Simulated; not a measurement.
Entries from a set of simulations; values are calculated unless marked as measured.

### Electron–phonon scattering in Pr (P6_3/mmc)

It takes space group P6_3/mmc (No. 194, hexagonal). Conventional cell: a = 3.727 Å, b = 3.727 Å, c = 12.093 Å, α = 90.00°, β = 90.00°, γ = 120.00°. Nearest to Pr lie 12 Pr at 3.71 to 3.73 Å. Nearest to Pr lie 12 Pr at 3.71 to 3.73 Å.

```yaml
method: DFT PBE, scalar-relativistic, plane waves, norm-conserving pseudopotentials, 4f of the trivalent lanthanide in the core
program: unnamed code
settings_of_one_run: cutoff 653.073 eV, 6×6×2 k-mesh, Methfessel-Paxton occupations, smearing width 0.2 eV, 18×18×8 scattering mesh, 3×3×1 q-mesh, PAW set nc
cost: 6 runs, 12 min in all on 8 threads of Arm Neoverse V2, shared host (the runs of this entry)
notes: This run has no spin polarisation, although Pr can carry a moment. The program’s warnings: eigensolver not converged and phonon interpolation lacks quadrupole term. The q mesh has one point along an axis, so branches along it are rough. The resistivity is not converged: the component that moves most changes by 23 % between the two finest meshes at 300 K. At 800 K the mean free path from ρℓ/ρ falls to about 0.78 nm in the direction where it is shortest, a few atomic spacings, where real metals begin to saturate below the Boltzmann values. In the run quoted no mode is imaginary at the wavevectors of the 3×3×1 mesh; wavevectors off that mesh are interpolated. The q mesh has a single point along one axis, so the branches along it come from the interpolation and are rough. Only scattering by harmonic phonons counts; impurities, grain boundaries and thermal expansion are left out.
run: PBE, q 3×3×1, k 6×6×2, scattering 18×18×8 (scattering mesh 18×18×8)
coupling_constant_lambda: 0.882
log_mean_phonon_energy_omega_log: 7.79 meV
states_at_the_fermi_level: 3.13 states/eV/spin/cell
resistivity_at_300_k: 67, 67, 41.3 μΩ cm (xx, yy, zz)
drude_plasma_energy: 3.79, 3.79, 4.55 eV (xx, yy, zz)
resistivity_times_mean_free_path: 13.7, 13.7, 11.0 × 10⁻¹⁶ Ω m² (xx, yy, zz)
change_between_its_two_finest_scattering_meshes: λ 12 %, resistivity at 300 K 23 %
time_of_that_run: 5.9 min
```

On the last rung that gave a resistivity at the base settings (q 3×3×1, k 6×6×2, scattering 18×18×8), Pr (P6_3/mmc) has λ = 0.88 and a phonon-limited resistivity of 58.4 μΩ cm at 300 K.

[Logs are printed without paths, hosts, clocks, repeated set-up lines and the standing remarks that a program may print on its own settings, such as how far it seeks lower states.]

[Hosts, paths, dates, database ids (printed as entryN), source tags and the programs' standing remarks are cut or masked in the printed files.]
